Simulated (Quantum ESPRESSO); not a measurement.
# NaNiO2: which magnetic order is lowest, part 2 of 3

Aim: find out which collinear order of NaNiO2 costs least.

Quantum ESPRESSO 7.5; PBEsol with U = 6 eV on Ni d (ortho-atomic projectors); plane waves with GBRV 1.5 PBEsol potentials, no spin-orbit coupling.

So far, absolute magnetization (μB): step 2 (start 1: ferro +) 1.51.

## (3) Run 2, typed as antiferro q=(1/2,1/2,0) +−

The cell is doubled to 8 atoms to hold this order. The wavevector q is in fractions of the reciprocal vectors of the crystal's primitive cell, as the cells of these inputs are built from it; moments change sign between cells as cos(2π q·R).

pw.in

```
&CONTROL
  calculation = 'scf'
  prefix = 'pwscf'
  outdir = './tmp'
  pseudo_dir = './pseudo'
  disk_io = 'nowf'
/
&SYSTEM
  ibrav = 0
  nat = 8
  ntyp = 4
  ecutwfc = 40
  ecutrho = 280
  nbnd = 51
  occupations = 'smearing'
  smearing = 'fd'
  degauss = 0.00999582
  nspin = 2
  starting_magnetization(1) = 0
  starting_magnetization(2) = 0.1111
  starting_magnetization(3) = -0.1111
  starting_magnetization(4) = 0
/
&ELECTRONS
  conv_thr = 1.6d-08
  electron_maxstep = 150
  mixing_beta = 0.3
/
ATOMIC_SPECIES
Na     22.9898 na_pbesol_v1.5.uspp.F.UPF
Ni1    58.6934 ni_pbesol_v1.4.uspp.F.UPF
Ni2    58.6934 ni_pbesol_v1.4.uspp.F.UPF
O      15.9990 o_pbesol_v1.2.uspp.F.UPF
CELL_PARAMETERS bohr
  10.0722402443   -5.4046167164    0.0000000000
  10.0722402443    0.0000000000    0.0000000000
  -3.6994398490    0.0000000000    9.8946013358
ATOMIC_POSITIONS crystal
Na      0.0000000000    0.5000000000    0.5000000000
Na      0.5000000000    0.5000000000    0.5000000000
Ni1     0.0000000000    0.0000000000    0.0000000000
Ni2     0.5000000000    0.0000000000    0.0000000000
O       0.0000000000    0.2780000000    0.7950000000
O       0.5000000000    0.2780000000    0.7950000000
O       0.0000000000    0.7220000000    0.2050000000
O       0.5000000000    0.7220000000    0.2050000000
K_POINTS automatic
4 8 4 0 0 0
HUBBARD {ortho-atomic}
U Ni1-3d 6.0000
U Ni2-3d 6.0000
```

Command:

```console
$ OMP_NUM_THREADS=1 mpirun -n 4 pw.x -nk 4 -in pw.in > pw.out
```

Log:

```text
[banner, memory and clock lines left out]
Program PWSCF v.7.5 starts

     Message from routine setup:
     using ibrav=0 with symmetry is DISCOURAGED, use correct ibrav instead

     bravais-lattice index     =            0
     lattice parameter (alat)  =      11.4307  a.u.
     unit-cell volume          =     538.6284 (a.u.)^3
     number of atoms/cell      =            8
     number of atomic types    =            4
     number of electrons       =        78.00
     number of Kohn-Sham states=           51
     kinetic-energy cutoff     =      40.0000  Ry
     charge density cutoff     =     280.0000  Ry
     scf convergence threshold =      1.6E-08
     mixing beta               =       0.3000
     number of iterations used =            8  plain     mixing
     Exchange-correlation= SLA  PW   PSX  PSC
                           (   1   4  10   8   0   0   0)
     Hubbard projectors: ortho-atomic
     Hubbard parameters of DFT+U (Dudarev formulation) in eV:
     U(Ni1-3d) =  6.0000
     U(Ni2-3d) =  6.0000

     Internal variables: lda_plus_u =T, lda_plus_u_kind = 0

     Internal variables: orbital_resolved =F, hub_pot_fix =F, apply_U = F

     celldm(1)=  11.430656  celldm(2)=   0.000000  celldm(3)=   0.000000
     celldm(4)=   0.000000  celldm(5)=   0.000000  celldm(6)=   0.000000

     crystal axes: (cart. coord. in units of alat)
               a(1) = (   0.881160  -0.472818   0.000000 )
               a(2) = (   0.881160   0.000000   0.000000 )
               a(3) = (  -0.323642   0.000000   0.865620 )

     reciprocal axes: (cart. coord. in units 2 pi/alat)
               b(1) = (  0.000000 -2.114980  0.000000 )
               b(2) = (  1.134867  2.114980  0.424310 )
               b(3) = ( -0.000000  0.000000  1.155242 )

     PseudoPot. # 1 for Na read from file:
     na_pbesol_v1.5.uspp.F.UPF
     Pseudo is Ultrasoft, Zval =  9.0

     PseudoPot. # 2 for Ni read from file:
     ni_pbesol_v1.4.uspp.F.UPF
     Pseudo is Ultrasoft + core correction, Zval = 18.0

     PseudoPot. # 3 for Ni read from file:
     ni_pbesol_v1.4.uspp.F.UPF
     Pseudo is Ultrasoft + core correction, Zval = 18.0

     PseudoPot. # 4 for O  read from file:
     o_pbesol_v1.2.uspp.F.UPF
     Pseudo is Ultrasoft + core correction, Zval =  6.0

     atomic species   valence    mass     pseudopotential
     Na                9.00    22.98980     Na( 1.00)
     Ni1              18.00    58.69340     Ni( 1.00)
     Ni2              18.00    58.69340     Ni( 1.00)
     O                 6.00    15.99900     O ( 1.00)

     Starting magnetic structure
     atomic species   magnetization
     Na              0.000
     Ni1             0.111
     Ni2            -0.111
     O               0.000

      4 Sym. Ops., with inversion, found

   Cartesian axes

     site n.     atom                  positions (alat units)
         1        Na     tau(   1) = (   0.2787592   0.0000000   0.4328098  )
         2        Na     tau(   2) = (   0.7193393  -0.2364089   0.4328098  )
         3        Ni1    tau(   3) = (   0.0000000   0.0000000   0.0000000  )
         4        Ni2    tau(   4) = (   0.4405801  -0.2364089   0.0000000  )
         5        O      tau(   5) = (  -0.0123328   0.0000000   0.6881677  )
         6        O      tau(   6) = (   0.4282473  -0.2364089   0.6881677  )
         7        O      tau(   7) = (   0.5698511   0.0000000   0.1774520  )
         8        O      tau(   8) = (   1.0104312  -0.2364089   0.1774520  )

     number of k points=    46  Fermi-Dirac smearing, width (Ry)=  0.0100
                       cart. coord. in units 2pi/alat
        k(    1) = (   0.0000000   0.0000000   0.0000000), wk =   0.0078125
        k(    2) = (   0.0000000   0.0000000   0.2888104), wk =   0.0156250
        k(    3) = (   0.0000000   0.0000000  -0.5776209), wk =   0.0078125
        k(    4) = (   0.1418584   0.2643725   0.0530387), wk =   0.0312500
        k(    5) = (   0.1418584   0.2643725   0.3418491), wk =   0.0312500
        [... 41 further k-points ...]

     Dense  grid:    42695 G-vectors     FFT dimensions: (  64,  54,  60)

     Smooth grid:    18387 G-vectors     FFT dimensions: (  48,  45,  45)

     Check: negative core charge=   -0.000009
     Generating pointlists ...
     new r_m :   0.1562 (alat units)  1.7858 (a.u.) for type    1
     new r_m :   0.1331 (alat units)  1.5212 (a.u.) for type    2
     new r_m :   0.1331 (alat units)  1.5212 (a.u.) for type    3
     new r_m :   0.1331 (alat units)  1.5212 (a.u.) for type    4

     Initial potential from superposition of free atoms

     starting charge      73.9871, renormalised to      78.0000

     STARTING HUBBARD OCCUPATIONS:

     =================== HUBBARD OCCUPATIONS ===================
     ------------------------ ATOM    3 ------------------------
     Tr[ns(  3)] (up, down, total) =   5.00000  3.00000  8.00000
     Atomic magnetic moment for atom   3 =   2.00000
     [... lines left out ...]
     ------------------------ ATOM    4 ------------------------
     Tr[ns(  4)] (up, down, total) =   3.00000  5.00000  8.00000
     Atomic magnetic moment for atom   4 =  -2.00000
     [... lines left out ...]
     Number of occupied Hubbard levels =   16.0000

     Atomic wfc used for Hubbard projectors are orthogonalized

     Starting wfcs are   52 randomized atomic wfcs

     Self-consistent Calculation

     iteration #  1     ecut=    40.00 Ry     beta= 0.30
     Davidson diagonalization with overlap
     ethr =  1.00E-02,  avg # of iterations =  5.7

     =================== HUBBARD OCCUPATIONS ===================
     ------------------------ ATOM    3 ------------------------
     Tr[ns(  3)] (up, down, total) =   4.59277  1.48049  6.07326
     Atomic magnetic moment for atom   3 =   3.11228
     [... lines left out ...]
     ------------------------ ATOM    4 ------------------------
     Tr[ns(  4)] (up, down, total) =   1.48102  4.59240  6.07342
     Atomic magnetic moment for atom   4 =  -3.11139
     [... lines left out ...]
     Number of occupied Hubbard levels =   12.1467

     total energy              =    -999.68094102 Ry
     estimated scf accuracy    <      21.26840287 Ry

     total magnetization       =    -0.00 Bohr mag/cell
     absolute magnetization    =     6.47 Bohr mag/cell

     iteration #  2     ecut=    40.00 Ry     beta= 0.30
     Davidson diagonalization with overlap
     ethr =  1.00E-02,  avg # of iterations =  3.0

     total energy              =   -1003.28683452 Ry
     estimated scf accuracy    <      13.60466840 Ry

     total magnetization       =    -0.00 Bohr mag/cell
     absolute magnetization    =     1.10 Bohr mag/cell

     [... further iterations left out ...]

     iteration # 21     ecut=    40.00 Ry     beta= 0.30
     Davidson diagonalization with overlap
     ethr =  5.77E-11,  avg # of iterations =  1.3

     total energy              =   -1005.15196993 Ry
     estimated scf accuracy    <       0.00000002 Ry

     total magnetization       =    -0.00 Bohr mag/cell
     absolute magnetization    =     3.30 Bohr mag/cell

     iteration # 22     ecut=    40.00 Ry     beta= 0.30
     Davidson diagonalization with overlap
     ethr =  3.12E-11,  avg # of iterations =  1.0

     Magnetic moment per site  (integrated on atomic sphere of radius R)
     atom   1 (R=0.156)  charge=  7.9741  magn=  0.0007
     atom   2 (R=0.156)  charge=  7.9741  magn= -0.0007
     atom   3 (R=0.133)  charge= 15.2716  magn=  1.1674
     atom   4 (R=0.133)  charge= 15.2716  magn= -1.1674
     atom   5 (R=0.133)  charge=  5.3051  magn=  0.1858
     atom   6 (R=0.133)  charge=  5.3051  magn= -0.1858
     atom   7 (R=0.133)  charge=  5.3051  magn=  0.1858
     atom   8 (R=0.133)  charge=  5.3051  magn= -0.1858

     End of self-consistent calculation

     =================== HUBBARD OCCUPATIONS ===================
     ------------------------ ATOM    3 ------------------------
     Tr[ns(  3)] (up, down, total) =   4.68639  3.48757  8.17396
     Atomic magnetic moment for atom   3 =   1.19882
     [... lines left out ...]
     ------------------------ ATOM    4 ------------------------
     Tr[ns(  4)] (up, down, total) =   3.48754  4.68641  8.17395
     Atomic magnetic moment for atom   4 =  -1.19887
     [... lines left out ...]
     Number of occupied Hubbard levels =   16.3479

     [... lines left out ...]
     the Fermi energy is     8.5483 ev

!    total energy              =   -1005.15197000 Ry
     estimated scf accuracy    <       0.00000001 Ry
     smearing contrib. (-TS)   =      -0.00630719 Ry
     internal energy E=F+TS    =   -1005.14566281 Ry

     The total energy is F=E-TS. E is the sum of the following terms:
     one-electron contribution =    -690.54718812 Ry
     hartree contribution      =     382.21486946 Ry
     xc contribution           =    -127.35647927 Ry
     ewald contribution        =    -569.73519448 Ry
     Hubbard energy            =       0.27832960 Ry

     total magnetization       =    -0.00 Bohr mag/cell
     absolute magnetization    =     3.30 Bohr mag/cell

     convergence has been achieved in  22 iterations
```

It took 2 min on 4 MPI ranks of Intel Xeon Platinum 8488C (Sapphire Rapids), shared host; peak memory 0.77 GiB.

Spin moment in the atom's sphere by atom:

```
atom  spin moment in the atom's sphere (μB)
 Na1                                   0.00
 Na2                                   0.00
 Ni3                                   1.17
 Ni4                                  -1.17
  O5                                   0.19
  O6                                  -0.19
  O7                                   0.19
  O8                                  -0.19
```

This step gave:

* smearing term TS: 0.08581 eV
* magnetization: 0 μB
* absolute magnetization: 3.304 μB
* final state: antiferromagnetic

## (4) Run 3, typed as antiferro q=(0,1/2,1/2) +−

This order needs a doubled cell of 8 atoms.

pw.in

```
&CONTROL
  calculation = 'scf'
  prefix = 'pwscf'
  outdir = './tmp'
  pseudo_dir = './pseudo'
  disk_io = 'nowf'
/
&SYSTEM
  ibrav = 0
  nat = 8
  ntyp = 4
  ecutwfc = 40
  ecutrho = 280
  nbnd = 51
  occupations = 'smearing'
  smearing = 'fd'
  degauss = 0.00999582
  nspin = 2
  starting_magnetization(1) = 0
  starting_magnetization(2) = 0.1111
  starting_magnetization(3) = -0.1111
  starting_magnetization(4) = 0
/
&ELECTRONS
  conv_thr = 1.6d-08
  electron_maxstep = 150
  mixing_beta = 0.3
/
ATOMIC_SPECIES
Na     22.9898 na_pbesol_v1.5.uspp.F.UPF
Ni1    58.6934 ni_pbesol_v1.4.uspp.F.UPF
Ni2    58.6934 ni_pbesol_v1.4.uspp.F.UPF
O      15.9990 o_pbesol_v1.2.uspp.F.UPF
CELL_PARAMETERS bohr
   5.0361201221   -2.7023083582    0.0000000000
  10.0722402443    5.4046167164    0.0000000000
   1.3366802731    2.7023083582    9.8946013358
ATOMIC_POSITIONS crystal
Na      0.5000000000    0.0000000000    0.5000000000
Na      0.5000000000    0.5000000000    0.5000000000
Ni1     0.0000000000    0.0000000000    0.0000000000
Ni2     0.0000000000    0.5000000000    0.0000000000
O       0.2780000000    0.7415000000    0.7950000000
O       0.2780000000    0.2415000000    0.7950000000
O       0.7220000000    0.2585000000    0.2050000000
O       0.7220000000    0.7585000000    0.2050000000
K_POINTS automatic
8 4 4 0 0 0
HUBBARD {ortho-atomic}
U Ni1-3d 6.0000
U Ni2-3d 6.0000
```

Log:

```text
     [... lines left out ...]
Program PWSCF v.7.5 starts
     [... lines left out ...]
     number of atoms/cell      =            8
     [... lines left out ...]
     number of electrons       =        78.00
     number of Kohn-Sham states=           51
     kinetic-energy cutoff     =      40.0000  Ry
     charge density cutoff     =     280.0000  Ry
     scf convergence threshold =      1.6E-08
     [... lines left out ...]
      2 Sym. Ops., with inversion, found
     [... lines left out ...]
     number of k points=    68  Fermi-Dirac smearing, width (Ry)=  0.0100
     [... lines left out ...]
     iteration # 22     ecut=    40.00 Ry     beta= 0.30
     [... lines left out ...]
     Magnetic moment per site  (integrated on atomic sphere of radius R)
     atom   1 (R=0.312)  charge=  7.9742  magn= -0.0008
     atom   2 (R=0.312)  charge=  7.9742  magn=  0.0008
     atom   3 (R=0.266)  charge= 15.2707  magn=  1.1352
     atom   4 (R=0.266)  charge= 15.2708  magn= -1.1355
     atom   5 (R=0.266)  charge=  5.3045  magn= -0.0496
     atom   6 (R=0.266)  charge=  5.3046  magn=  0.0497
     atom   7 (R=0.266)  charge=  5.3045  magn= -0.0496
     atom   8 (R=0.266)  charge=  5.3046  magn=  0.0497
     [... lines left out ...]
     Tr[ns(  3)] (up, down, total) =   4.67151  3.50413  8.17564
     [... lines left out ...]
     Tr[ns(  4)] (up, down, total) =   3.50399  4.67167  8.17565
     [... lines left out ...]
     the Fermi energy is     8.5600 ev
!    total energy              =   -1005.15031265 Ry
     estimated scf accuracy    <       0.00000002 Ry
     smearing contrib. (-TS)   =      -0.00635731 Ry
     [... lines left out ...]
     total magnetization       =    -0.00 Bohr mag/cell
     absolute magnetization    =     2.87 Bohr mag/cell
     convergence has been achieved in  22 iterations
```

The job ended after 1.9 min (4 MPI ranks; peak memory 0.78 GiB).

Spin moment in the atom's sphere by atom:

```
atom  spin moment in the atom's sphere (μB)
 Na1                                   0.00
 Na2                                   0.00
 Ni3                                   1.14
 Ni4                                  -1.14
  O5                                  -0.05
  O6                                   0.05
  O7                                  -0.05
  O8                                   0.05
```

Numbers from this step:

| Item | Value |
| --- | --- |
| smearing term TS | 0.08650 eV |
| magnetization | 0 μB |
| absolute magnetization | 2.872 μB |
| final state | antiferromagnetic |

[end of part 2 of 3]

[Logs and program files are shortened in this print: banners, set-up blocks, solver, clock and traceback lines can be left out without a mark of their own.]

[Logs are printed without paths, hosts, clocks, repeated set-up lines and the standing remarks that a program may print on its own settings, such as how far it seeks lower states.]

[Hosts, paths, dates, database ids (printed as entryN), source tags and the programs' standing remarks are cut or masked in the printed files.]

[Where a cell is said to come from a database of computed structures, the database is the Materials Project.]
